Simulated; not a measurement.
# V_O in SnO2 (P4_2/mnm): charge-transition levels and formation energies, part 2 of 2

Wanted: the transition levels of a vacancy in SnO2 (P4_2/mnm), from a cell of 24 host atoms with 1 O taken out.

Place-levels on PBEsol runs: charge-transition levels and formation energies with image-charge correction and potential alignment at the atomic sites; PAW set soft_1.

So far. Step 6 (Levels against the band edges, PBEsol, k-mesh 1x1x1 …): Under PBEsol the gap is 0.93 eV, (+1/0) 1.07 (outside the gap), (0/−1) 1.08 (outside the gap) (with band filling) eV; the stage before (PBEsol, at other k-points) gave a gap of 0.93 eV and levels within 1.02 eV of these.

## (7) place-levels, PBEsol, k-mesh 2x2x2 Gamma

The energy is taken again at a 2×2×2 Γ-centred mesh, on the same structure.

The input, qm1_M1.s3/input.yaml:

```yaml
crystal:
  checkpoint: "../qm1_M1.relax.run"
  host: checkpoint
total_charge: -1
basis:
  ecutwfc: 420
  xc_grid: 2
hamiltonian:
  xc: pbesol
  pseudopotentials: { kind: paw, paw: { folder: soft_1 }, xc_functional: pbe }
kpoints:
  mp_grid: { grid: [2, 2, 2] }
magnetization:
  spin_polarized: true
  initial_magnetization: 1
  spin_locking: { lock_magnetization: hard }
scf:
  occupations: { method: fermi_dirac, width: 0.01 }
  max_iter: 60
output:
  forces: true
  eigenvalues: true
  charged_corrections:
    epsilon: [4.6, 4.6, 4.91]
    static_epsilon: [13.48, 13.48, 10.42]
    defect_position: [0.193728, 0.5, 0.5]
checkpoint:
  read: "../qm1_M1.relax.run"
  write: "../qm1_M1.s3.run"
  compress: false
  write_wavefunctions: false
  write_every: 100000
```

The job ended after 15 s (4 threads of Arm Neoverse V1, shared host; peak memory 1.2 GiB).

The input, levels.s3.yaml:

```yaml
host:
  run: host.s3.run
  levels_from: { run: edges.s3.run }
states: [qm1_M1.s3.run, q0.s3.run, qp1_M1.s3.run]
geometry_from:
  qm1_M1.s3.run: qm1_M1.relax.run
  q0.s3.run: q0.relax.run
  qp1_M1.s3.run: qp1_M1.relax.run
  host.s3.run: host.relax.run
chemical_potentials:
  O:
    energy: -558.291301
    dataset: <sha256 of the dataset>
```

Run with:

```bash
dft place-levels levels.s3.yaml -- --threads 4 --pin off --max-ram 15073MiB
```

Numbers of over 12 decimals in the logs are rounded to 6 here.

Output:

```text
(+1/0) 1.080 eV above the valence edge, in the conduction band; not on the lower envelope
[...]
(+1/-1) 1.031 eV above the valence edge (+1.894 eV without the band-filling correction), in the conduction band: charges between them are lowest nowhere
formation energy of charge +1: +3.067 eV with the Fermi level at the valence edge
formation energy of charge 0: +4.147 eV with the Fermi level at the valence edge
formation energy of charge -1: +5.129 eV with the Fermi level at the valence edge
[...]
[... the lines on each state left out ...]
```

Elapsed: 0.17 s, on 4 threads.

Under PBEsol the gap is 0.93 eV, (+1/0) 1.08 (outside the gap), (0/−1) 0.98 (outside the gap) (with band filling) eV; the stage before (PBEsol, at other k-points) gave a gap of 0.93 eV and levels within 0.10 eV of these.

## (8) Levels against the band edges, PBEsol, k-mesh 3x3x3 Gamma

The energy is taken again at a 3×3×3 Γ-centred mesh, on the same structure.

qm1_M1.s4/input.yaml, as its differences from qm1_M1.s3/input.yaml of step 7:

```diff
@@ -11,3 +11,3 @@
 kpoints:
-  mp_grid: { grid: [2, 2, 2] }
+  mp_grid: { grid: [3, 3, 3] }
 magnetization:
@@ -28,3 +28,3 @@
   read: "../qm1_M1.relax.run"
-  write: "../qm1_M1.s3.run"
+  write: "../qm1_M1.s4.run"
   compress: false
```

The job ended after 57 s (4 threads; peak memory 1.4 GiB; 3.7 min of CPU time).

The input, levels.s4.yaml:

```yaml
host:
  run: host.s4.run
  levels_from: { run: edges.s4.run }
states: [qm1_M1.s4.run, q0.s4.run, qp1_M1.s4.run]
geometry_from:
  qm1_M1.s4.run: qm1_M1.relax.run
  q0.s4.run: q0.relax.run
  qp1_M1.s4.run: qp1_M1.relax.run
  host.s4.run: host.relax.run
chemical_potentials:
  O:
    energy: -558.291301
    dataset: <sha256 of the dataset>
```

Run with:

```bash
dft place-levels levels.s4.yaml -- --threads 4 --pin off --max-ram 15073MiB
```

Output:

```text
(+1/0) 1.074 eV above the valence edge, in the conduction band; not on the lower envelope
[...]
formation energy of charge +1: +3.045 eV with the Fermi level at the valence edge
formation energy of charge 0: +4.119 eV with the Fermi level at the valence edge
formation energy of charge -1: +5.161 eV with the Fermi level at the valence edge
[...]
[... the lines on each state left out ...]
```

Run time: 0.19 s. Hardware: 4 threads.

Under PBEsol the gap is 0.93 eV, (+1/0) 1.07 (outside the gap), (0/−1) 1.04 (outside the gap) (with band filling) eV; the stage before (PBEsol, at other k-points) gave a gap of 0.93 eV and levels within 0.06 eV of these.

## (9) The ladder

Levels between neighbouring charges, in eV above each run's own valence top:

|  | gap (eV) | (+1/0) | (0/−1) | CPU time a state at this stage (restarts are quicker than cold starts) |
| --- | --- | --- | --- | --- |
| PBEsol, 2×2×2 shifted mesh | 0.93 | 1.07 | 1.08 | 70 s |
| k-mesh 1x1x1 Gamma | 0.93 | 0.05 | 1.47 | 11 s |
| k-mesh 1x1x1 quarter point | 0.93 | 1.07 | 1.08 | 7.1 s |
| k-mesh 2x2x2 Gamma | 0.93 | 1.08 | 0.98 | 45 s |
| k-mesh 3x3x3 Gamma | 0.93 | 1.07 | 1.04 | 2.9 min |

Cost of the single points in the series (mean over the states), on Arm Neoverse V1, shared host:

| setting | threads | wall time | peak memory (GiB) | SCF cycles | plane waves |
| --- | --- | --- | --- | --- | --- |
| k-mesh 1x1x1 Gamma | 4 | 3.1 s | 0.51 | 12 | 5725 |
| k-mesh 1x1x1 quarter point | 4 | 2.1 s | 0.61 | 2 | 5725 |
| k-mesh 2x2x2 Gamma | 4 | 12 s | 1.2 | 9 | 5725 |
| k-mesh 3x3x3 Gamma | 4 | 45 s | 1.4 | 9 | 5725 |

## (10) Summary of results

| Property | Result |
| --- | --- |
| gap of the host | 0.93 eV (PBEsol) |
| level (plus 1/0) | 1.07 eV above the valence top, past the conduction bottom |
| level (0/minus 1) | 1.08 eV above the valence top, past the conduction bottom (2.92 eV above the valence top without the band-filling term) |
| lowest of the charges placed, just above the valence top (0.02 eV) | +1 |
| lowest of the charges placed, just below the conduction bottom (0.02 eV) | +1 |
| lowest formation energy at mid-gap of the charges run, O-rich | 3.50 eV |
| lowest formation energy at mid-gap of the charges run, Sn-rich | 0.89 eV |

In words: Of the charges placed (−1, 0 and +1), +1 is the lowest from 0.02 eV above the valence top to 0.02 eV below the conduction bottom, a gap of 0.93 eV. (+1/0) lies 0.14 eV from a band edge, less than the doubt on such levels. Charges above +1 were not placed, so these runs say nothing of levels that involve them. States placed: +1 at 1 μB; 0 at 0 μB; −1 at 1 μB. Other spin states or structures, where not listed, weren't placed. The program finds carriers beyond a band edge of the host and adds a band-filling term at charge −1 (-1.84 eV); steps to such a charge show no bound level, and a defect level inside a band would be read the same way. Against the last setting (k-mesh 3x3x3 Gamma) the levels differ by up to 1.02 eV at k-mesh 1x1x1 Gamma, 0.04 eV at k-mesh 1x1x1 quarter point, 0.06 eV at k-mesh 2x2x2 Gamma; coarse members of the series are not the defect's levels. Going from one point at (¼, ¼, ¼) to a 2×2×2 shifted mesh moves the levels that carry no band-filling term by up to 0.00 eV and formation energies against the elements by up to 0.00 eV; band-filling terms, which differ between samplings, are in these energies. Levels were also placed, and are left out here, under PBEsol at 1x1x1 shifted 0.5 0.5 0.5, since its corrections are too large to trust. The program doubts the alignment of potentials for at least one state, a sign that the cell is small. Limits: the images are only 6.4 Å apart; PBEsol makes the gap too small and tends to spread out bound carriers; where a gas molecule sets a chemical potential or the host's formation energy, its binding is uncorrected; spin–orbit coupling, which can matter with heavy atoms, is left out; force components of up to 0.32 eV/Å remain in a run at the final settings.

Calculation against experiment:

| quantity | measured | PBEsol |
| --- | --- | --- |
| band gap (least gap of the host) (eV) | 3.6 | 0.93 (-2.67 eV) |

Measured values from pmc:6679235 (2019).

**Verdict.** The band gap is off by -2.67 eV. Local and semilocal functionals usually give gaps below the measured ones. Spin-orbit coupling, left out here, can change the gap with such heavy elements. Zero-point and thermal motion shift the measured gap.

[Logs are printed without paths, hosts, clocks, repeated set-up lines and the standing remarks that a program may print on its own settings, such as how far it seeks lower states.]

[Hosts, paths, dates, database ids (printed as entryN), source tags and the programs' standing remarks are cut or masked in the printed files.]

[Where a table of states has a column of steps, it counts the stored structures, which are thinned; the runs took as many ionic steps or more.]

[A defect's name tells the site on which it was built; relaxed atoms can leave that site.]

[For some hosts the program warned that the k-mesh of the response run may be too coarse for force constants and the static dielectric constant; such warnings are not shown here.]
